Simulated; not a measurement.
## Charge state +2 of P_Zn in ZnS (F-43m)

One charge state (+2) of a substitutional impurity in ZnS (F-43m), run in a cell of 54 host atoms with 1 Zn taken out and 1 P put in.

Program: an electronic-structure code. Level of theory: plane-wave PAW DFT, r2SCAN; relaxation and single points of a defect supercell at fixed charge in a uniform background. Results are calculated unless marked as measured.

### 1. Set-up

The cell holds 54 atoms: 26 Zn, 27 S and 1 P. Cell: a = 11.435 Å, b = 11.435 Å, c = 11.435 Å, α = 60.0°, β = 60.0°, γ = 60.0°. It derives from ZnS (space group F-43m). Nearest the centre at fractional (0.667, 0.333, 0.667): P47 at 0.00 Å, S22 at 2.33 Å, S40 at 2.33 Å, S24 at 2.33 Å, S28 at 2.33 Å, Zn11 at 3.81 Å, Zn51 at 3.81 Å, Zn43 at 3.81 Å. The cell carries charge +2.

Structure file:

```xyz
54
Lattice="0.0000 8.0855 8.0855 8.0855 0.0000 8.0855 8.0855 8.0855 0.0000" Properties=species:S:1:pos:R:3 pbc="T T T"
Zn    0.0000    0.0000    0.0000
S     4.0427    4.0427    4.0427
Zn    2.6952    2.6952    0.0000
S     6.7379    6.7379    4.0427
Zn    5.3903    5.3903    0.0000
S     9.4331    9.4331    4.0427
Zn    2.6952    0.0000    2.6952
S     6.7379    4.0427    6.7379
Zn    5.3903    2.6952    2.6952
S     9.4331    6.7379    6.7379
Zn    8.0855    5.3903    2.6952
S    12.1282    9.4331    6.7379
Zn    5.3903    0.0000    5.3903
S     9.4331    4.0427    9.4331
Zn    8.0855    2.6952    5.3903
S    12.1282    6.7379    9.4331
Zn   10.7806    5.3903    5.3903
S    14.8234    9.4331    9.4331
Zn    0.0000    2.6952    2.6952
S     4.0427    6.7379    6.7379
Zn    2.6952    5.3903    2.6952
S     6.7379    9.4331    6.7379
Zn    5.3903    8.0855    2.6952
S     9.4331   12.1282    6.7379
Zn    2.6952    2.6952    5.3903
S     6.7379    6.7379    9.4331
Zn    5.3903    5.3903    5.3903
S     9.4331    9.4331    9.4331
Zn    8.0855    8.0855    5.3903
S    12.1282   12.1282    9.4331
Zn    5.3903    2.6952    8.0855
S     9.4331    6.7379   12.1282
Zn    8.0855    5.3903    8.0855
S    12.1282    9.4331   12.1282
Zn   10.7806    8.0855    8.0855
S    14.8234   12.1282   12.1282
Zn    0.0000    5.3903    5.3903
S     4.0427    9.4331    9.4331
Zn    2.6952    8.0855    5.3903
S     6.7379   12.1282    9.4331
Zn    5.3903   10.7806    5.3903
S     9.4331   14.8234    9.4331
Zn    2.6952    5.3903    8.0855
S     6.7379    9.4331   12.1282
Zn    5.3903    8.0855    8.0855
S     9.4331   12.1282   12.1282
P     8.0855   10.7806    8.0855
S    12.1282   14.8234   12.1282
Zn    5.3903    5.3903   10.7806
S     9.4331    9.4331   14.8234
Zn    8.0855    8.0855   10.7806
S    12.1282   12.1282   14.8234
Zn   10.7806   10.7806   10.7806
S    14.8234   14.8234   14.8234
```

Known beforehand: the electronic dielectric constant, 6.09, and the static one, 9.21, computed on the host (DFPT, PBEsol, on the r2SCAN cell), and a cell off the functional's own equilibrium shifts the ionic part.

The cell's shortest repeat is 11.4 Å.

Spin is on, and the cell's moment is fixed at 1 μB.

### 2. Relaxation, r2SCAN

Each atom starts 0.05 Å or so off its site in a random direction: a symmetric start keeps its symmetry, and would miss off-centre moves and Jahn–Teller distortions. Forces are taken at one point at (¼, ¼, ¼). The cell holds 2 electrons fewer than the neutral one, with a uniform background that keeps it neutral on the whole. The electron count is odd, so at least one spin is unpaired; this run locks the moment at 1 μB.

The input, qp2_M1.relax/input.yaml:

```yaml
crystal:
  lattice:
    - [0.0, 2.69516123, 2.69516123]
    - [2.69516123, 0.0, 2.69516123]
    - [2.69516123, 2.69516123, 0.0]
  atoms:
    - { symbol: Zn, position: [0.0, 0.0, 0.0] }
    - { symbol: S, position: [0.75, 0.75, 0.75] }
  supercell: [3, 3, 3]
  defects: [{ substitution: { at: 46, symbol: P } }]
total_charge: 2
basis:
  ecutwfc: 500
  xc_grid: 2
hamiltonian:
  xc: r2scan
  pseudopotentials: { kind: paw, paw: { folder: soft_1 } }
kpoints:
  mp_grid: { grid: [1, 1, 1], shift: [0.25, 0.25, 0.25] }
magnetization:
  spin_polarized: true
  initial_magnetization: 1
  spin_locking: { lock_magnetization: hard }
scf:
  occupations: { method: fixed }
  max_iter: 80
output:
  forces: true
  charged_corrections: { epsilon: 6.09, static_epsilon: 9.21 }
relax:
  f_tol: 0.02
  max_steps: 80
  random_displacement: { amplitude: 0.05, seed: 3845 }
checkpoint:
  write: "../qp2_M1.relax.run"
  compress: false
  write_wavefunctions: true
  write_every: 100000
```

Started as:

```bash
$ dft run input.yaml --threads 4 --pin off --max-ram 15073MiB --backend cpu --events-out ev --progress --plain --runs-dir out
```

Numbers of over 12 decimals in the logs are rounded to 6 here.

Output:

```text
[... repeated set-up lines and file paths are left out, and long positions are rounded to six places ...]
Warning: This run holds its total moment fixed (magnetization.spin_locking.lock_magnetization: hard) and mixes its density by anderson or broyden (scf.mixing.algorithm, typed or taken by auto). [...]
Engine: dft, aarch64-unknown-linux-gnu
Pseudopotentials: kind: paw
Pseudopotential: Zn, paw, valence charge 12, recommended cutoff 500 eV (meta_gga), soft_1/Zn.paw
Pseudopotential: S, paw, valence charge 6, recommended cutoff 500 eV (meta_gga), soft_1/S.paw
Pseudopotential: P, paw, valence charge 5, recommended cutoff 500 eV (meta_gga), soft_1/P.paw
Functional definition: r2SCAN
  parameter k0 = 0.174
  parameter k1 = 0.065
  parameter a1 = 4.9479
  exchange = r2scan_x(k0 = k0, k1 = k1, a1 = a1)
  correlation = r2scan_c
Crystal: 54 atoms, lattice volume = 1057.178 Å³
Basis set: ecut = 500 eV, 26813 PW (Γ), exchange–correlation on 180×180×180 points (8 copies of the dense FFT grid, shifted against one another)
Bands: 293, of which v1, the nominal top of the filled ones, is band 239 counted from 1 (238 counted from 0)
Symmetry: 1 space group operations
k-points: 1
Non-local potential: Zn, projectors of the file, l = 0: 2, l = 1: 2, l = 2: 3, l = 3: 1
Non-local potential: S, projectors of the file, l = 0: 2, l = 1: 2, l = 2: 1
Non-local potential: P, projectors of the file, l = 0: 2, l = 1: 2, l = 2: 1
PAW form: soft (Blöchl's): semilocal exchange-correlation on the pseudo side does not see the compensation charge
PAW frozen core: Zn, regenerated for the run's functional (the file was generated under x = pbe(κ = 0.804, μ = 0.219515), c = pbe(β = 0.066725))
PAW frozen core: S, regenerated for the run's functional (the file was generated under x = pbe(κ = 0.804, μ = 0.219515), c = pbe(β = 0.066725))
PAW frozen core: P, regenerated for the run's functional (the file was generated under x = pbe(κ = 0.804, μ = 0.219515), c = pbe(β = 0.066725))
PAW one-centre angular grid: Zn, 590 points (default); XC on 160 Gauss nodes
PAW one-centre angular grid: S, 302 points (default); XC on 160 Gauss nodes
PAW one-centre angular grid: P, 302 points (default); XC on 160 Gauss nodes
Initial density: superposition of atomic densities (chi_scale 0.1, normalization cell, long waves kept (reshape's long-wave potential 0.17 eV rms))
Starting moments: Σ|m| = 1 μB on 54 of 54 sites
Initial wavefunctions: pseudopotential atomic-orbital guess
Functional: x = r2scan, c = r2scan; τ floored in thin density (d = 2e-4 eV/Å³)
SCF iter   1: F=—  HF=-111751.075810 eV  |F-HF|=—  |Δ(HF+E_count)|=         —  Δρ=3.72e-2 (↑3.44e-2 ↓3.72e-2)  dr2=4.14e1  dr2_τ=1.07e-1  dr2_m=5.61e-2  M=1.000 μB ∫|m|=1.040 μB  β_m=1.20  ethr=3.10e-3  ⟨swp⟩=6.0  Hψ=2144  notcnv=0  defer=100
preconditioner: auto → Resta (q_TF=auto, 2.389 Å⁻¹)  ε∞=5.2  [insulator: Δε(μ)=1.467 eV  Ē_g=12.201 eV  n_scr=258 (ndim 8)  ℏωp=24.9 eV  f_vac=0.000  ε∞_Penn≈5.2]
spin=Collinear: Resta preconditioning applied to the charge; magnetization (m = ρ↑ − ρ↓) channel mixes plain (no charge-response kernel on spin).
SCF iter   2: F=—  HF=-111744.381085 eV  |F-HF|=—  |Δ(HF+E_count)|=    6.69e0  Δρ=1.91e-2 (↑1.91e-2 ↓1.87e-2)  dr2=1.49e1  dr2_τ=1.73e-2  dr2_m=1.76e-3  M=1.000 μB ∫|m|=1.138 μB  β_m=1.20  ethr=3.10e-3  ⟨swp⟩=3.0  Hψ=1076  notcnv=0  defer=102  κ⁻¹=1.0e0(r=1)
SCF iter   3: F=—  HF=-111742.255697 eV  |F-HF|=—  |Δ(HF+E_count)|=    2.13e0  Δρ=6.01e-3 (↑6.00e-3 ↓6.01e-3)  dr2=1.98e0  dr2_τ=4.63e-3  dr2_m=2.31e-3  M=1.000 μB ∫|m|=1.188 μB  β_m=1.20  ethr=3.10e-3  ⟨swp⟩=4.0  Hψ=1076  notcnv=0  defer=102  κ⁻¹=2.2e-2(r=2)
SCF iter   4: F=—  HF=-111742.064808 eV  |F-HF|=—  |Δ(HF+E_count)|=   1.91e-1  Δρ=2.93e-3 (↑2.77e-3 ↓2.93e-3)  dr2=4.05e-1  dr2_τ=1.43e-3  dr2_m=3.09e-3  M=1.000 μB ∫|m|=1.186 μB  β_m=1.20  ethr=4.14e-4  ⟨swp⟩=3.0  Hψ=1067  notcnv=0  defer=105  κ⁻¹=6.7e-3(r=3)
SCF iter   5: F=—  HF=-111742.144602 eV  |F-HF|=—  |Δ(HF+E_count)|=   7.98e-2  Δρ=2.07e-3 (↑2.07e-3 ↓1.76e-3)  dr2=1.43e-1  dr2_τ=3.81e-4  dr2_m=8.45e-4  M=1.000 μB ∫|m|=1.183 μB  β_m=1.20  ethr=8.49e-5  ⟨swp⟩=3.0  Hψ=941  notcnv=0  defer=105  κ⁻¹=4.1e-3(r=4)
SCF iter   6: F=—  HF=-111742.162196 eV  |F-HF|=—  |Δ(HF+E_count)|=   1.76e-2  Δρ=9.21e-4 (↑8.18e-4 ↓9.21e-4)  dr2=2.59e-2  dr2_τ=1.08e-4  dr2_m=1.64e-4  M=1.000 μB ∫|m|=1.181 μB  β_m=1.20  ethr=3.01e-5  ⟨swp⟩=3.0  Hψ=943  notcnv=0  defer=105  κ⁻¹=3.8e-4(r=5)
SCF iter   7: F=—  HF=-111742.159160 eV  |F-HF|=—  |Δ(HF+E_count)|=   3.04e-3  Δρ=6.26e-4 (↑6.26e-4 ↓5.91e-4)  dr2=1.08e-2  dr2_τ=5.47e-5  dr2_m=4.52e-5  M=1.000 μB ∫|m|=1.182 μB  β_m=1.20  ethr=5.43e-6  ⟨swp⟩=2.0  Hψ=492  notcnv=0  defer=105  κ⁻¹=1.6e-4(r=6)
SCF iter   8: F=—  HF=-111742.157021 eV  |F-HF|=—  |Δ(HF+E_count)|=   2.14e-3  Δρ=2.08e-4 (↑2.08e-4 ↓2.06e-4)  dr2=1.11e-3  dr2_τ=7.53e-6  dr2_m=5.74e-6  M=1.000 μB ∫|m|=1.184 μB  β_m=1.20  ethr=2.26e-6  ⟨swp⟩=2.5  Hψ=967  notcnv=0  defer=105  κ⁻¹=1.3e-5(r=7)
SCF iter   9: F=—  HF=-111742.159173 eV  |F-HF|=—  |Δ(HF+E_count)|=   2.15e-3  Δρ=1.83e-4 (↑1.83e-4 ↓1.75e-4)  dr2=7.67e-4  dr2_τ=2.94e-6  dr2_m=1.23e-6  M=1.000 μB ∫|m|=1.184 μB  β_m=1.20  ethr=2.32e-7  ⟨swp⟩=2.0  Hψ=975  notcnv=0  defer=102  κ⁻¹=5.5e-6(r=8)
SCF iter  10: F=—  HF=-111742.159580 eV  |F-HF|=—  |Δ(HF+E_count)|=   4.06e-4  Δρ=6.99e-5 (↑6.83e-5 ↓6.99e-5)  dr2=1.43e-4  dr2_τ=4.25e-7  dr2_m=7.29e-7  M=1.000 μB ∫|m|=1.184 μB  β_m=1.20  ethr=1.61e-7  ⟨swp⟩=2.0  Hψ=946  notcnv=0  defer=105  κ⁻¹=1.7e-6(r=8)
SCF iter  11: F=—  HF=-111742.159483 eV  |F-HF|=—  |Δ(HF+E_count)|=   9.64e-5  Δρ=3.94e-5 (↑3.94e-5 ↓3.90e-5)  dr2=5.34e-5  dr2_τ=1.78e-7  dr2_m=6.00e-8  M=1.000 μB ∫|m|=1.183 μB  β_m=1.20  ethr=3.01e-8  ⟨swp⟩=2.5  Hψ=961  notcnv=0  defer=105  κ⁻¹=5.2e-6(r=8)
SCF iter  12: F=—  HF=-111742.159438 eV  |F-HF|=—  |Δ(HF+E_count)|=   4.49e-5  Δρ=1.99e-5 (↑1.99e-5 ↓1.89e-5)  dr2=5.83e-6  dr2_τ=2.72e-8  dr2_m=8.54e-8  M=1.000 μB ∫|m|=1.183 μB  β_m=1.20  ethr=2.10e-9  ⟨swp⟩=3.0  Hψ=2453  notcnv=0  κ⁻¹=6.1e-6(r=8)
SCF iter  13: F=-111742.159452 eV  HF=-111742.159446 eV  |F-HF|=5.32e-6  |Δ(HF+E_count)|=   7.76e-6  Δρ=1.23e-5 (↑1.23e-5 ↓1.20e-5)  dr2=2.68e-6  dr2_τ=1.17e-8  dr2_m=1.15e-8  M=1.000 μB ∫|m|=1.183 μB  ethr=1.22e-9  ⟨swp⟩=3.5  Hψ=1545  notcnv=0
SCF 1 converged in 13 iterations: F = -111742.159452 eV  dr2 = 2.68e-6
  greatest PAW one-centre occupation: 0.984 electrons in one spin orbital (limit 2), on the Zn atom at site 34 (counted from 0), in its partial waves of l = 2
[...]
SCF iter   4: F=—  HF=-111743.543148 eV  |F-HF|=—  |Δ(HF+E_count)|=   2.51e-6  Δρ=1.35e-5 (↑1.28e-5 ↓1.35e-5)  dr2=8.52e-6  dr2_τ=2.36e-8  dr2_m=6.23e-8  M=1.000 μB ∫|m|=1.177 μB  β_m=1.20  ethr=3.03e-8  ⟨swp⟩=2.0  Hψ=959  notcnv=0  defer=100  κ⁻¹=8.8e-4(r=3)
SCF iter   5: F=—  HF=-111743.543777 eV  |F-HF|=—  |Δ(HF+E_count)|=   6.29e-4  Δρ=9.96e-6 (↑9.59e-6 ↓9.96e-6)  dr2=4.39e-6  dr2_τ=1.03e-8  dr2_m=5.87e-9  M=1.000 μB ∫|m|=1.177 μB  β_m=1.20  ethr=1.79e-9  ⟨swp⟩=2.0  Hψ=912  notcnv=0  defer=100  κ⁻¹=5.9e-4(r=4)
SCF iter   6: F=—  HF=-111743.543778 eV  |F-HF|=—  |Δ(HF+E_count)|=   1.47e-6  Δρ=2.87e-6 (↑2.60e-6 ↓2.87e-6)  dr2=4.36e-7  dr2_τ=3.19e-9  dr2_m=1.69e-8  M=1.000 μB ∫|m|=1.177 μB  β_m=1.20  ethr=9.20e-10  ⟨swp⟩=2.0  Hψ=963  notcnv=0  defer=100  κ⁻¹=9.3e-5(r=5)
SCF iter   7: F=—  HF=-111743.543779 eV  |F-HF|=—  |Δ(HF+E_count)|=   1.00e-7  Δρ=1.76e-6 (↑1.76e-6 ↓1.76e-6)  dr2=1.95e-7  dr2_τ=4.32e-10  dr2_m=1.36e-9  M=1.000 μB ∫|m|=1.177 μB  β_m=1.20  ethr=2.10e-11  ⟨swp⟩=5.0  Hψ=2369  notcnv=0  κ⁻¹=5.2e-5(r=6)
SCF iter   8: F=—  HF=-111743.543779 eV  |F-HF|=—  |Δ(HF+E_count)|=   4.17e-8  Δρ=7.66e-7 (↑7.66e-7 ↓7.10e-7)  dr2=2.40e-8  dr2_τ=1.26e-10  dr2_m=6.61e-10  M=1.000 μB ∫|m|=1.177 μB  β_m=1.20  ethr=2.10e-11  ⟨swp⟩=4.0  Hψ=2012  notcnv=0  κ⁻¹=1.2e-5(r=7)
SCF iter   9: F=-111743.543779 eV  HF=-111743.543779 eV  |F-HF|=5.98e-9  |Δ(HF+E_count)|=   1.61e-8  Δρ=4.77e-7 (↑4.77e-7 ↓4.70e-7)  dr2=9.29e-9  dr2_τ=3.65e-11  dr2_m=6.01e-11  M=1.000 μB ∫|m|=1.177 μB  ethr=5.03e-12  ⟨swp⟩=4.0  Hψ=1550  notcnv=0
SCF 7 converged in 9 iterations: F = -111743.543779 eV  dr2 = 9.29e-9
relax step   7: F+E_penalty+E_count = -111743.54377857 eV  Δ(F+E_penalty+E_count) = -5.964e-4 eV  max|allowed force component| = 7.781e-3 eV/Å  Δτ_max = 0.0070 Å  (9 SCF iters, accepted)
NSCF: frozen V_eff on 1 k-points
the band table was solved once a step of the walk had ended and its energy, with any forces and stress, was formed, with the checks that follow a solve (2618 applications of the Hamiltonian). They found nothing against the state; [...]
iter 1 solved again at ethr=1.94e-12 eV; its pass at ethr=3.10e-3 eV (dr2=9.28e-9 eV) is discarded
SCF iter   1: F=—  HF=-111743.543779 eV  |F-HF|=—  |Δ(HF+E_count)|=         —  Δρ=4.77e-7 (↑4.77e-7 ↓4.69e-7)  dr2=9.26e-9  dr2_τ=3.64e-11  dr2_m=6.13e-11  M=1.000 μB ∫|m|=1.177 μB  β_m=1.20  ethr=1.94e-12  ⟨swp⟩=2.0  Hψ=2094  notcnv=0
SCF iter   2: F=-111743.543779 eV  HF=-111743.543779 eV  |F-HF|=3.51e-9  |Δ(HF+E_count)|=   3.38e-9  Δρ=3.67e-7 (↑3.67e-7 ↓3.61e-7)  dr2=5.93e-9  dr2_τ=1.83e-11  dr2_m=6.88e-12  M=1.000 μB ∫|m|=1.177 μB  ethr=1.94e-12  ⟨swp⟩=3.0  Hψ=1284  notcnv=0
SCF 8 converged in 2 iterations: F = -111743.543779 eV  dr2 = 5.93e-9
NSCF: frozen V_eff on 1 k-points
the band table was solved once a step of the walk had ended and its energy, with any forces and stress, was formed, with the checks that follow a solve (1808 applications of the Hamiltonian). They found nothing against the state; [...]
SCF converged after 2 iterations
Stability not checked: this state was not tested for a lower state beside it, because the mixer in use, unlike msr1, does not test its closes by its own steps (another_mixer; see scf.mixing.algorithm and scf.lower_state_search)
Magnetization: 1.0000 μB (239.0000 up, 238.0000 down)
Absolute magnetization: 1.1811 μB (∫|ρ↑−ρ↓|, with the PAW one-centre terms)
Spin contamination: 0.0059 ħ² per cell (⟨S²⟩ above its minimum at these occupations)
Per-site moments (μB) at R_I (Å): [(8.393421021602348e-5, 0.958311), (0.00624191, 0.956601), (3.6643506516549435e-5, 0.952227), [... 51 left out ...]
Free energy (F): -111743.543779 eV
Harris-Foulkes:  -111743.543779 eV  (|F-HF|=3.51e-9)
Internal energy: -111743.543779 eV  (E = F + TS)
E sigma→0 (E₀):  -111743.543779 eV
Fermi energy:    6.150665 (↑ 6.150665, ↓ 5.544378) eV
--- Per-component energies (eV) ---
  E_band       = -42.307622
  E_kinetic    = 6702.727849
  E_local      = -59738.912985  (includes V_loc(G=0)·N_el)
  E_nonlocal   = 22437.900119
  E_hartree    = 22885.944950
  E_xc         = -4135.550928
  E_vxc        = -3780.027936  (∫ρ·V_xc dr)
  E_paw        = -67046.703190  (= ΣΔE_a)
  E_vpaw       = -11619.028228  (= ΣTr[D̂ρ^β])
  E_aug_tail   = 0.001851  (compensation charges beyond the density's cutoff)
  E_vtau       = 183.141820  (kinetic-family band-sum trace: ∫τ·v_τ [+ j·A + Jᵃ·Aᵃ] dr)
  E_ewald      = -32841.148863
  E_core_change = -7.802582  (= ΣΔE_core)
  E_smearing   = -0.000000  (= −TS)
  E_closure    = -0.000000  (closes the sum)
  E_deformation_potential = 23.846833  (in the stress; not in F)
  Σ components = -111743.543779   (vs F -111743.543779, Δ=0.00e0)
--- Forces (eV/Å), atoms counted from 1 ---
  atom   1  Zn    -0.00141027    -0.00271308     0.00050028
  atom   2  S     -0.00217615    -0.00148137     0.00004617
  [... 8 atoms left out ...]
  atom  11  Zn     0.00074736    -0.00152008    -0.00216961
  [... 10 atoms left out ...]
  atom  22  S     -0.00585608     0.00176122    -0.00222009
  [... 1 atom left out ...]
  atom  24  S      0.00270113     0.00051170    -0.00010141
  atom  25  Zn     0.00296671    -0.00183986    -0.00237703
  [... 2 atoms left out ...]
  atom  28  S      0.00051097    -0.00588649    -0.00345923
  [... 6 atoms left out ...]
  atom  35  Zn    -0.00779816     0.00425491     0.00268892
  [... 4 atoms left out ...]
  atom  40  S     -0.00152016     0.00022448     0.00546674
  [... 2 atoms left out ...]
  atom  43  Zn    -0.00152307    -0.00176625     0.00416311
  [... 3 atoms left out ...]
  atom  47  P     -0.00131552    -0.00038359     0.00085058
  [... 5 atoms left out ...]
  atom  53  Zn     0.00635162     0.00644935     0.00673229
  [... 1 atom left out ...]
  max |Σ_I F_I| component: 7.02e-4 eV/Å
--- Charged-cell corrections in eV (Makov–Payne, q = +2.000 e, ε = 9.210) ---
  F (periodic)     = -111743.543779  (uncorrected; the corrections below are reported, never added to it)
  E_corr1          = +0.886569  (monopole, q²α_M/2εL)
  F Makov-Payne    = -111742.657210  (F + E_corr1; no measured alignment; for a localised charge, not one spread in a band: unchecked)
  no potential alignment in this run, which stands beside a crystal: run the host's input off dft write-host-input, and read the two finished runs by dft place-levels (neither reads a slab, a wire or a sheet, whose cell leaves a vacuum)
--- Band table (eV) ---
  k-point 0 ↑: bands = ["-9.8546", "-8.0272", "-7.9574", "-7.8860", [... 285 left out ...] "12.8076", "12.8237", "12.8275", "12.8744"]
  k-point 0 ↓: bands = ["-9.6479", "-7.9554", "-7.8130", "-7.6919", [... 285 left out ...] "12.8171", "12.8301", "12.8333", "12.8938"]
--- Relaxed structure (7 steps of the walk, 7 accepted, 0 SCFs on fresh bases) ---
  F+E_penalty+E_count = -111743.54377857 eV   max|allowed force component| = 7.781e-3 eV/Å
  atoms:
    - { symbol: Zn, position: [0.000845, -0.002021, 9.37544948025127e-5] }
    - { symbol: S, position: [0.252308, 0.248232, 0.251461] }
    [... 8 atoms left out ...]
    - { symbol: Zn, position: [0.002714, 0.334426, 0.667660] }
    [... 10 atoms left out ...]
    - { symbol: S, position: [0.593943, 0.260268, 0.593138] }
    [... 1 atom left out ...]
    - { symbol: S, position: [0.579926, 0.250209, 0.915123] }
    - { symbol: Zn, position: [0.322130, 0.336261, 0.003402] }
    [... 2 atoms left out ...]
    - { symbol: S, position: [0.585810, 0.571741, 0.585312] }
    [... 6 atoms left out ...]
    - { symbol: Zn, position: [0.321239, 0.668204, 0.671339] }
    [... 4 atoms left out ...]
    - { symbol: S, position: [0.916035, 0.250255, 0.578995] }
    [... 2 atoms left out ...]
    - { symbol: Zn, position: [0.668512, 0.334391, 0.001857] }
    [... 3 atoms left out ...]
    - { symbol: P, position: [0.669755, 0.335207, 0.669068] }
    [... 5 atoms left out ...]
    - { symbol: Zn, position: [0.670713, 0.665541, 0.670008] }
    [... 1 atom left out ...]
```

The job ended after 9.2 min (4 threads of Arm Neoverse V1, shared host; peak memory 4.9 GiB; 37 min of CPU time).

The steps of the relaxation:

| step | energy less that of the first step (eV) | largest force component (eV/Å) |
| --- | --- | --- |
| 1 | 0.0000 | 1.1918 |
| 2 | -0.9068 | 0.6430 |
| 3 | -1.3167 | 0.2521 |
| 4 | -1.3616 | 0.2019 |
| 5 | -1.3809 | 0.0576 |
| 6 | -1.3837 | 0.0236 |
| 7 | -1.3843 | 0.0078 |

The atoms that moved most (Å, from the sites as typed, ahead of the random displacement, the mean shift of all atoms taken out):

| atom | dx | dy | dz | length |
| --- | --- | --- | --- | --- |
| S22 | 0.170 | 0.163 | 0.171 | 0.291 |
| Zn41 | -0.063 | 0.125 | -0.062 | 0.153 |
| Zn45 | -0.058 | -0.054 | 0.119 | 0.142 |
| Zn29 | 0.116 | -0.049 | -0.053 | 0.137 |
| Zn35 | 0.058 | -0.062 | -0.084 | 0.119 |
| Zn51 | -0.081 | -0.058 | 0.054 | 0.114 |
| Zn9 | -0.067 | -0.067 | 0.061 | 0.113 |
| Zn25 | 0.059 | -0.065 | -0.065 | 0.109 |

The largest force component ends at 0.0078 eV/Å, within the tolerance of 0.02 eV/Å. The energy fell by 1.38 eV, counted from the randomly displaced start.

Neighbours of P47 at the end:

| atom | distance (Å) |
| --- | --- |
| S22 | 2.116 |
| S28 | 2.211 |
| S24 | 2.300 |
| S40 | 2.302 |
| Zn53 | 3.788 |
| Zn43 | 3.794 |
| Zn11 | 3.795 |
| Zn5 | 3.878 |
| Zn37 | 3.881 |
| Zn51 | 3.894 |
| Zn35 | 3.899 |
| Zn25 | 3.901 |
| Zn9 | 3.905 |

(Part 1 of 2 ends here.)

[Logs are printed without paths, hosts, clocks, repeated set-up lines and the standing remarks that a program may print on its own settings, such as how far it seeks lower states.]

[Hosts, paths, dates, database ids (printed as entryN), source tags and the programs' standing remarks are cut or masked in the printed files.]

[A defect's name tells the site on which it was built; relaxed atoms can leave that site.]

[For some hosts the program warned that the k-mesh of the response run may be too coarse for force constants and the static dielectric constant; such warnings are not shown here.]
